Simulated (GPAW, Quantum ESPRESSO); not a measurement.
# Near-edge structure at the Be K edge of Be (Im-3m)

Aim: the Be K edge of Be (Im-3m) by two routes, a Lanczos recursion (XSpectra) and a sum over empty bands (GPAW), to see which features are robust.

Main program and level: Quantum ESPRESSO 7.5; core-hole supercells, plane-wave PAW LDA (first program; GPAW 26.7.0 follows as the second).

This is not the structure that Be takes at ambient pressure and room temperature (hexagonal, No. 194); it is a model or a phase of other conditions.

## 1. The structure

Symmetry: Im-3m, No. 229, cubic system. Conventional cell: a = 2.506 Å, b = 2.506 Å, c = 2.506 Å, α = 90.00°, β = 90.00°, γ = 90.00°. Nearest to Be lie 8 Be at 2.17 Å.

## 2. Ground state of the crystal (Quantum ESPRESSO)

A plain self-consistent run shows whether there is a gap, which decides the set-up of the core-hole run.

The PAW data sets are made with ld1.x, with reconstruction data.

scf.in

```
&control
   calculation='scf', prefix='x', pseudo_dir='../pp', outdir='tmp', tprnfor=.true.
/
&system
   ibrav=0, nat=1, ntyp=1, nbnd=5
   ecutwfc=40, ecutrho=220
   occupations='smearing', smearing='mv', degauss=0.015
/
&electrons
   conv_thr=1.0e-08, electron_maxstep=120
   mixing_beta=0.5
/
ATOMIC_SPECIES
Be3 1.0 Be.lda-n-kjpaw.UPF
CELL_PARAMETERS angstrom
  -1.25312095 1.25312095 1.25312095
  1.25312095 -1.25312095 1.25312095
  1.25312095 1.25312095 -1.25312095
ATOMIC_POSITIONS crystal
Be3  0.00000000 0.00000000 0.00000000
K_POINTS automatic
15 15 15 0 0 0
```

Run with:

```sh
$ OMP_NUM_THREADS=1 mpirun --oversubscribe --bind-to none -np 8 pw.x -nk 8 -in scf.in > scf.out
```

The program printed:

```text
     [... banner and references ...]
using ibrav=0 with symmetry is DISCOURAGED, use correct ibrav instead

     G-vector sticks info
     --------------------

     Using Slab Decomposition

     bravais-lattice index     =            0
     lattice parameter (alat)  =       4.1016  a.u.
     unit-cell volume          =      53.1172 (a.u.)^3
     number of atoms/cell      =            1
     number of atomic types    =            1
     number of electrons       =         2.00
     number of Kohn-Sham states=            5
     kinetic-energy cutoff     =      40.0000  Ry
     charge density cutoff     =     220.0000  Ry
     scf convergence threshold =      1.0E-08
     mixing beta               =       0.5000
     number of iterations used =            8  plain     mixing
     Exchange-correlation= SLA  PZ   NOGX NOGC
                           (   1   1   0   0   0   0   0)

     celldm(1)=   4.101592  celldm(2)=   0.000000  celldm(3)=   0.000000
     celldm(4)=   0.000000  celldm(5)=   0.000000  celldm(6)=   0.000000

     crystal axes: (cart. coord. in units of alat)
               a(1) = (  -0.577350   0.577350   0.577350 )
               a(2) = (   0.577350  -0.577350   0.577350 )
               a(3) = (   0.577350   0.577350  -0.577350 )

     reciprocal axes: (cart. coord. in units 2 pi/alat)
               b(1) = ( -0.000000  0.866025  0.866025 )
               b(2) = (  0.866025 -0.000000  0.866025 )
               b(3) = (  0.866025  0.866025  0.000000 )

     PseudoPot. #1 for Be:     Pseudo is Projector augmented-wave + core cor, Zval =  2.0

     atomic species   valence    mass     pseudopotential
     Be3               2.00     1.00000     Be( 1.00)

     48 Sym. Ops., with inversion, found

   Cartesian axes

     site n.     atom                  positions (alat units)
         1        Be3    tau(   1) = (   0.0000000   0.0000000   0.0000000  )

     number of k points=   120  Marzari-Vanderbilt smearing, width (Ry)=  0.0150

     Number of k-points >= 100: set verbosity='high' to print them.

     Dense  grid:     2899 G-vectors     FFT dimensions: (  20,  20,  20)

     Smooth grid:     1865 G-vectors     FFT dimensions: (  18,  18,  18)

     Initial potential from superposition of free atoms

     starting charge       1.9998, renormalised to       2.0000
     Starting wfcs are    4 randomized atomic wfcs +    1 random wfcs
     Checking if some PAW data can be deallocated...

     per-process dynamical memory:     7.2 Mb

     Self-consistent Calculation

     iteration #  1     ecut=    40.00 Ry     beta= 0.50
     Davidson diagonalization with overlap
     ethr =  1.00E-02,  avg # of iterations =  6.1

     Threshold (ethr) on eigenvalues was too large:
     Diagonalizing with lowered threshold

     Davidson diagonalization with overlap
     c_bands:  1 eigenvalues not converged
     ethr =  9.63E-06,  avg # of iterations = 10.5

     total energy              =      -6.44182525 Ry
     estimated scf accuracy    <       0.00014953 Ry

     iteration #  2     ecut=    40.00 Ry     beta= 0.50
     Davidson diagonalization with overlap
     ethr =  7.48E-06,  avg # of iterations =  1.4

     total energy              =      -6.44225730 Ry
     estimated scf accuracy    <       0.00003877 Ry

     iteration #  3     ecut=    40.00 Ry     beta= 0.50
     Davidson diagonalization with overlap
     ethr =  1.94E-06,  avg # of iterations =  2.2

     total energy              =      -6.44225863 Ry
     estimated scf accuracy    <       0.00000001 Ry

     iteration #  4     ecut=    40.00 Ry     beta= 0.50
     Davidson diagonalization with overlap
     ethr =  5.86E-10,  avg # of iterations =  4.3

     total energy              =      -6.44225898 Ry
     estimated scf accuracy    <       0.00000002 Ry

     iteration #  5     ecut=    40.00 Ry     beta= 0.50
     Davidson diagonalization with overlap
     ethr =  5.86E-10,  avg # of iterations =  1.1

     End of self-consistent calculation

     Number of k-points >= 100: set verbosity='high' to print the bands.

     the Fermi energy is     8.7045 ev

!    total energy              =      -6.44225898 Ry
     total all-electron energy =       -29.202254 Ry
     estimated scf accuracy    <          4.0E-10 Ry
     smearing contrib. (-TS)   =      -0.00000790 Ry
     internal energy E=F+TS    =      -6.44225108 Ry

     The total energy is F=E-TS. E is the sum of the following terms:
     one-electron contribution =       2.09857269 Ry
     hartree contribution      =       0.00037474 Ry
     xc contribution           =      -1.64701719 Ry
     ewald contribution        =      -3.07360500 Ry
     one-center paw contrib.   =      -3.82057632 Ry

     convergence has been achieved in   5 iterations

     Forces acting on atoms (cartesian axes, Ry/au):

     atom    1 type  1   force =     0.00000000    0.00000000    0.00000000

     Total force =     0.000000     Total SCF correction =     0.000000

     XML data file, charge density, pseudopotentials, collected wavefunctions

=------------------------------------------------------------------------------=
   JOB DONE.
=------------------------------------------------------------------------------=
```

Run time: 1.5 s. Hardware: 8 MPI ranks of Intel Xeon 6975P-C (Granite Rapids), shared host; peak memory 0.05 GiB.

Absorbing atoms carry a label of their own (element plus a letter or digit), as the spectrum program needs them as separate species.

The mesh shows no gap, so the system is treated as a metal and the core electron is put at the Fermi level (neutral cell).

## 3. Spectrum without a core hole, Be atom 1 (Quantum ESPRESSO)

Without a hole the spectrum is the empty density of states of the right symmetry on the absorber, weighted by matrix elements. It needs only the small cell and serves as the baseline.

The absorber has 8 Be at 2.17 Å and 6 Be at 2.51 Å (cube and octahedron, as in bcc, site symmetry m-3m).

xspectra.in

```
&input_xspectra
   calculation='xanes_dipole', edge='K'
   prefix='x', outdir='tmp', xiabs=1, xe0=8.7045
   xonly_plot=.false., x_save_file='xanes.sav'
   xniter=3000, xcheck_conv=20, xerror=0.005
   xcoordcrys=.false., xepsilon(1)=1, xepsilon(2)=0, xepsilon(3)=0
/
&plot
   xnepoint=413, xemin=-10, xemax=45, terminator=.true., cut_occ_states=.true.
   xgamma=0.4
/
&pseudos
   filecore='../Be.wfc'
/
&cut_occ
   cut_desmooth=0.1, cut_stepl=0.05, cut_stepu=0.05, cut_ierror=1e-5
/
16 16 16 0 0 0
```

Run with:

```sh
$ OMP_NUM_THREADS=1 mpirun --oversubscribe --bind-to none -np 8 xspectra.x -nk 8 -in xspectra.in > xspectra.out
```

The program printed:

```text
     [... banner and references ...]
Reading input_file

     calculation: xanes_dipole

     xepsilon  [cartesian coordinates]:   1.000000   0.000000   0.000000

     xonly_plot: FALSE
        => complete calculation: Lanczos + spectrum plot

     filecore (core-wavefunction file): ../Be.wfc

     main plot parameters:
        cut_occ_states: TRUE
        gamma_mode:  constant
        -> using xgamma [eV]:  0.40
        xemin [eV]: -10.00
        xemax [eV]:  45.00
        xnepoint:  413
        xe0 [eV]:   8.704500 (energy zero read in input file)

[...]
Results of STEP 1 successfully written in x_save_file
     x_save_file name:
     ->  xanes.sav
     x_save_file version:  2

     ... End STEP 1 ...

     ... Begin STEP 2 ...

     The spectrum is calculated using the following parameters:
        xe0 [eV]:    8.7045
        the occupied states are elimintate from the spectrum
        xemin [eV]: -10.00
        xemax [eV]:  45.00
        xnepoint:  413
        constant broadening parameter [eV]:    0.400
        Core level energy [eV]:  -111.5
         (from electron binding energy of neutral atoms in X-ray data booklet)

     Cross-section successfully written in xanes.dat

     ... End STEP 2 ...

                                END JOB XSpectra
```

The job ended after 10 s (8 MPI ranks; peak memory 0.25 GiB).

The Be K spectrum, Be atom 1, no core hole (energy from the energy zero of the input (xe0, at the border of filled and empty states); intensity scaled to a mean of 1 over the first 20 eV; the points at xe0, where the cut of filled states can leave a spike, are interpolated):

| E (eV) | intensity |
| --- | --- |
| -2.0 | 0.03 |
| -1.4 | 0.05 |
| -0.8 | 0.07 |
| -0.2 | 0.16 |
| 0.4 | 0.33 |
| 1.0 | 0.50 |
| 1.6 | 0.50 |
| 2.2 | 0.52 |
| 2.8 | 0.58 |
| 3.4 | 0.50 |
| 4.0 | 0.66 |
| 4.6 | 0.65 |
| 5.2 | 0.70 |
| 5.8 | 0.84 |
| 6.4 | 0.73 |
| 7.0 | 0.91 |
| 7.6 | 0.79 |
| 8.2 | 0.88 |
| 8.8 | 0.94 |
| 9.4 | 0.86 |
| 10.0 | 1.10 |
| 10.6 | 1.16 |
| 11.2 | 1.27 |
| 11.8 | 1.48 |
| 12.4 | 1.29 |
| 13.0 | 1.34 |
| 13.6 | 1.45 |
| 14.2 | 1.24 |
| 14.8 | 1.77 |
| 15.4 | 1.91 |
| 16.0 | 2.06 |
| 16.6 | 1.96 |
| 17.2 | 1.48 |
| 17.8 | 1.07 |
| 18.4 | 0.90 |
| 19.0 | 0.54 |
| 19.6 | 0.38 |
| 20.2 | 0.43 |
| 20.8 | 0.38 |
| 21.4 | 0.34 |
| 22.0 | 0.36 |
| 22.6 | 0.38 |
| 23.2 | 0.48 |
| 23.8 | 0.48 |
| 24.4 | 0.55 |
| 25.0 | 0.68 |
| 25.6 | 0.84 |
| 26.2 | 1.03 |
| 26.8 | 1.11 |
| 27.4 | 0.83 |
| 28.0 | 0.81 |
| 28.6 | 0.86 |
| 29.2 | 0.86 |
| 29.8 | 0.84 |
| 30.4 | 0.84 |
| 31.0 | 0.82 |
| 31.6 | 0.81 |

Main maxima below 24 eV (height): 2.8 eV (0.58), 7.1 eV (0.93), 8.6 eV (0.98), 10.3 eV (1.22), 11.6 eV (1.48), 13.5 eV (1.49) and 16.3 eV (2.07). A K edge sees empty p states on the absorber.

## 4. Another broadening

The final state's lifetime shortens with energy, so measured features broaden above the edge; the saved Lanczos coefficients are redrawn with a width that grows.

xspectra_plot.in

```
&input_xspectra
   calculation='xanes_dipole', edge='K'
   prefix='x', outdir='tmp', xiabs=1, xe0=8.7045
   xonly_plot=.true., x_save_file='xanes.sav'
   xniter=3000, xcheck_conv=20, xerror=0.005
   xcoordcrys=.false., xepsilon(1)=1, xepsilon(2)=0, xepsilon(3)=0
/
&plot
   xnepoint=413, xemin=-10, xemax=45, terminator=.true., cut_occ_states=.true.
   gamma_mode='variable', gamma_energy(1)=4, gamma_energy(2)=25, gamma_value(1)=0.3, gamma_value(2)=2.5
/
&pseudos
   filecore='../Be.wfc'
/
&cut_occ
   cut_desmooth=0.1, cut_stepl=0.05, cut_stepu=0.05, cut_ierror=1e-5
/
16 16 16 0 0 0
```

Run with:

```sh
$ OMP_NUM_THREADS=1 xspectra.x -in xspectra_plot.in > xspectra_plot.out
```

The program printed:

```text
     [... banner and references ...]
Reading input_file
     -------------------------------------------------------------------------

     calculation: xanes_dipole

     xonly_plot: TRUE
        => only the spectrum plot

     main plot parameters:
        cut_occ_states: TRUE
        gamma_mode:  variable
        -> first, constant up to point ( 4.00, 0.30) [eV]
        -> then, linear up to point (25.00, 2.50) [eV]
        -> finally, constant up to xemax
        xemin [eV]: -10.00
        xemax [eV]:  45.00
        xnepoint:  413
[...]
xemin [eV]: -10.00
        xemax [eV]:  45.00
        xnepoint:  413
        energy-dependent broadening parameter:
         -> first, constant up to point ( 4.00, 0.30) [eV]
         -> then, linear up to point (25.00, 2.50) [eV]
         -> finally, constant up to xemax
        Core level energy [eV]:  -111.5
         (from electron binding energy of neutral atoms in X-ray data booklet)

     Cross-section successfully written in xanes.dat

     -------------------------------------------------------------------------
                                END JOB XSpectra
     -------------------------------------------------------------------------
[key lines of the parts left out:]
Fermi level [eV]:   9.0195
```

Wall time 19 s (1 MPI rank); peak memory 0.34 GiB.

With a Lorentzian half width 0.3 eV up to 4 eV, rising linearly to 2.5 eV at 25 eV, the maxima are 0.9 eV (0.57), 2.8 eV (0.65), 4.2 eV (0.82), 5.8 eV (0.87), 7.1 eV (0.91) and 15.5 eV (1.58).

## 5. Reference energy of the supercell (Quantum ESPRESSO)

The photon energy needs a difference of total energies, so the cell and mesh of the coming hole run are first run without a hole.

scf.in

```
&control
   calculation='scf', prefix='x', pseudo_dir='../pp', outdir='tmp', tprnfor=.true.
/
&system
   ibrav=0, nat=27, ntyp=1, nbnd=33
   ecutwfc=40, ecutrho=220
   occupations='smearing', smearing='mv', degauss=0.015
/
&electrons
   conv_thr=2.7e-07, electron_maxstep=120
   mixing_beta=0.5
/
ATOMIC_SPECIES
Be 1.0 Be.lda-n-kjpaw.UPF
CELL_PARAMETERS angstrom
  -3.75936285 3.75936285 3.75936285
  3.75936285 -3.75936285 3.75936285
  3.75936285 3.75936285 -3.75936285
ATOMIC_POSITIONS crystal
Be   0.00000000 0.00000000 0.00000000
Be   0.00000000 0.00000000 0.33333333
Be   0.00000000 0.33333333 0.00000000
Be   0.33333333 0.00000000 0.00000000
Be   0.00000000 0.00000000 0.66666667
Be   0.00000000 0.33333333 0.33333333
Be   0.00000000 0.66666667 0.00000000
Be   0.33333333 0.00000000 0.33333333
Be   0.33333333 0.33333333 0.00000000
Be   0.66666667 0.00000000 0.00000000
Be   0.00000000 0.33333333 0.66666667
Be   0.00000000 0.66666667 0.33333333
Be   0.33333333 0.00000000 0.66666667
Be   0.33333333 0.33333333 0.33333333
Be   0.33333333 0.66666667 0.00000000
Be   0.66666667 0.00000000 0.33333333
Be   0.66666667 0.33333333 0.00000000
Be   0.00000000 0.66666667 0.66666667
Be   0.33333333 0.33333333 0.66666667
Be   0.33333333 0.66666667 0.33333333
Be   0.66666667 0.00000000 0.66666667
Be   0.66666667 0.33333333 0.33333333
Be   0.66666667 0.66666667 0.00000000
Be   0.33333333 0.66666667 0.66666667
Be   0.66666667 0.33333333 0.66666667
Be   0.66666667 0.66666667 0.33333333
Be   0.66666667 0.66666667 0.66666667
K_POINTS automatic
5 5 5 0 0 0
```

Run with:

```sh
$ OMP_NUM_THREADS=1 mpirun --oversubscribe --bind-to none -np 8 pw.x -nk 8 -in scf.in > scf.out
```

The program printed:

```text
     [... banner and references ...]
[banner, memory and clock lines left out]
Found identity + ( -0.0000 -0.0000  0.3333) symmetry
     This is a supercell, fractional translations are disabled
     using ibrav=0 with symmetry is DISCOURAGED, use correct ibrav instead

     G-vector sticks info

     bravais-lattice index     =            0
     lattice parameter (alat)  =      12.3048  a.u.
     unit-cell volume          =    1434.1657 (a.u.)^3
[...]
atom    3 type  1   force =    -0.00000882    0.00000882   -0.00000882
[...]
atom   26 type  1   force =    -0.00000219   -0.00000219   -0.00000000
     atom   27 type  1   force =     0.00000882    0.00000882    0.00000882

     Total force =     0.000048     Total SCF correction =     0.000008
     SCF correction compared to forces is large: reduce conv_thr to get better values

     XML data file, charge density, pseudopotentials, collected wavefunctions
[key lines of the parts left out:]
!    total energy              =    -173.93796949 Ry
the Fermi energy is     8.7131 ev
convergence has been achieved in   7 iterations
```

Run time: 11 s. Hardware: 8 MPI ranks; peak memory 0.13 GiB; 85 s of CPU time.

Reference energy: -10727.515 eV with the cores included.

## 6. The atom with a core hole (Quantum ESPRESSO)

The frozen core must hold the hole, so the absorber gets a data set of its own.

Be.lda-n-kjpaw-1sch.ld1.in

```
&input
   title='Be', zed=4., rel=1, iswitch=3, dft='PZ',
   config='1s1 2s2 2p1'
/
&inputp
   file_pseudopw='Be.lda-n-kjpaw-1sch.UPF', author='',
   lpaw=.true.,
   pseudotype=3,
   lloc=-1,
   rcloc=0.9,
   which_augfun='PSQ',
   rmatch_augfun_nc=.true.,
   nlcc=.true.,
   new_core_ps=.true.,
   rcore=1.2,
   tm=.true.,
   zval=3,
   lgipaw_reconstruction=.true., use_paw_as_gipaw=.true.
/
4
2S  1  0  2.00  0.00  1.40  1.80  0.0
2S  2  0  0.00  6.50  1.40  1.80  0.0
2P  2  1  1.00  0.00  1.70  1.80  0.0
2P  2  1  0.00  6.30  1.70  1.80  0.0
```

Run with:

```sh
$ ld1.x < Be.lda-n-kjpaw-1sch.ld1.in > Be.lda-n-kjpaw-1sch.ld1.out
```

The program printed:

```text
     [... banner and references ...]
PAW data will be used for GIPAW calculation
     --------------------------- All-electron run ----------------------------

     Be
     scalar relativistic calculation

     atomic number is  4.00
     dft =PZ   lsd =0 sic =0 latt =0  beta=0.20 tr2=1.0E-14
     Exchange-correlation= PZ
                           (   1   1   0   0   0   0   0)
     mesh =1041 r(mesh) = 100.85720 a.u. xmin = -7.00 dx = 0.01250
     1 Ry =  13.60569312 eV, c = 137.03599908

     n l     nl                  e(Ry)          e(Ha)          e(eV)
     1 0     1S 1( 1.00)       -10.0231        -5.0116      -136.3719
     2 0     2S 1( 2.00)        -0.6026        -0.3013        -8.1987
     2 1     2P 1( 1.00)        -0.3187        -0.1593        -4.3360

     final scf error:  9.4E-15 reached in  23 iterations

     Etot =     -20.246821 Ry,     -10.123410 Ha,    -275.472027 eV

     Ekin =      20.019801 Ry,      10.009900 Ha,     272.383262 eV
     Encl =     -46.578626 Ry,     -23.289313 Ha,    -633.734485 eV
     Eh   =       9.776597 Ry,       4.888298 Ha,     133.017373 eV
     Exc  =      -3.464592 Ry,      -1.732296 Ha,     -47.138176 eV

     normalization and overlap integrals

     s(1S/1S) =  1.000000  <r> =   0.3930  <r2> =    0.2083  r(max) =   0.2563
     s(1S/2S) = -0.000058
     s(2S/2S) =  1.000000  <r> =   2.1552  <r2> =    5.5878  r(max) =   1.6925
     s(2P/2P) =  1.000000  <r> =   2.2104  <r2> =    6.2684  r(max) =   1.5507

     ------------------------ End of All-electron run ------------------------

     --------------------- Generating PAW atomic setup --------------------

      Generating local potential from pseudized AE potential:
      Matching radius rcloc =   0.9000

[...]
(   1   1   0   0   0   0   0)
     mesh =1041 r(mesh) = 100.85720 a.u. xmin = -7.00 dx = 0.01250
     1 Ry =  13.60569312 eV, c = 137.03599908

     n l     nl                  e(Ry)          e(Ha)          e(eV)
[...]
final scf error:  9.4E-15 reached in  23 iterations

     Etot =     -20.246821 Ry,     -10.123410 Ha,    -275.472027 eV

     Ekin =      20.019801 Ry,      10.009900 Ha,     272.383262 eV
     Encl =     -46.578626 Ry,     -23.289313 Ha,    -633.734485 eV
     Eh   =       9.776597 Ry,       4.888298 Ha,     133.017373 eV
     Exc  =      -3.464592 Ry,      -1.732296 Ha,     -47.138176 eV

     normalization and overlap integrals

     s(1S/1S) =  1.000000  <r> =   0.3930  <r2> =    0.2083  r(max) =   0.2563
     s(1S/2S) = -0.000058
     s(2S/2S) =  1.000000  <r> =   2.1552  <r2> =    5.5878  r(max) =   1.6925
     s(2P/2P) =  1.000000  <r> =   2.2104  <r2> =    6.2684  r(max) =   1.5507

     ------------------------ End of All-electron run ------------------------

     ---------------------- Testing the pseudopotential ----------------------

     Be
     scalar relativistic calculation

     atomic number is  4.00   valence charge is  3.00
     dft = SLA  PZ   NOGX NOGC   lsd =0 sic =0 latt =0  beta=0.20 tr2=1.0E-14
     mesh =1041 r(mesh) = 100.85720 xmin = -7.00 dx = 0.01250

     n l     nl             e AE (Ry)        e PS (Ry)    De AE-PS (Ry)
     1 0     2S   1( 2.00)       -0.60259       -0.60259        0.00000
     2 1     2P   1( 1.00)       -0.31869       -0.31869        0.00000

     eps = 1.3E-15  iter =  3

     Etot =     -20.246821 Ry,     -10.123410 Ha,    -275.472027 eV
     Etotps =    -6.665767 Ry,      -3.332884 Ha,     -90.692381 eV

     Ekin =       5.081042 Ry,       2.540521 Ha,      69.131094 eV
     Encl =     -12.063194 Ry,      -6.031597 Ha,    -164.128116 eV
     Ehrt =       3.780977 Ry,       1.890488 Ha,      51.442811 eV
     Ecxc =      -3.464592 Ry,      -1.732296 Ha,     -47.138170 eV
     (Ecc =      -0.105260 Ry,      -0.052630 Ha,      -1.432134 eV)

     ---------------------- End of pseudopotential test ----------------------
```

Elapsed: 0.75 s, on 1 MPI rank; peak memory 0.12 GiB.

Removing the core electron and adding it to the valence shell costs the free atom 117.7 eV.

[end of part 1 of 4]

[Banner, clock and machine lines of the logs are left out without a mark of their own.]

[Logs are printed without paths, hosts, clocks, repeated set-up lines and the standing remarks that a program may print on its own settings, such as how far it seeks lower states.]

[Hosts, paths, dates, database ids (printed as entryN), source tags and the programs' standing remarks are cut or masked in the printed files.]

[Lists of maxima count a maximum above −3 eV only where it reaches 4 % of the highest in the window and stands out from its surroundings by 2 % of it (1.5 % where it reaches 55 %); shoulders and weaker maxima are passed over, and of the rest the first, up to two pre-edge ones and the few strongest are named.]
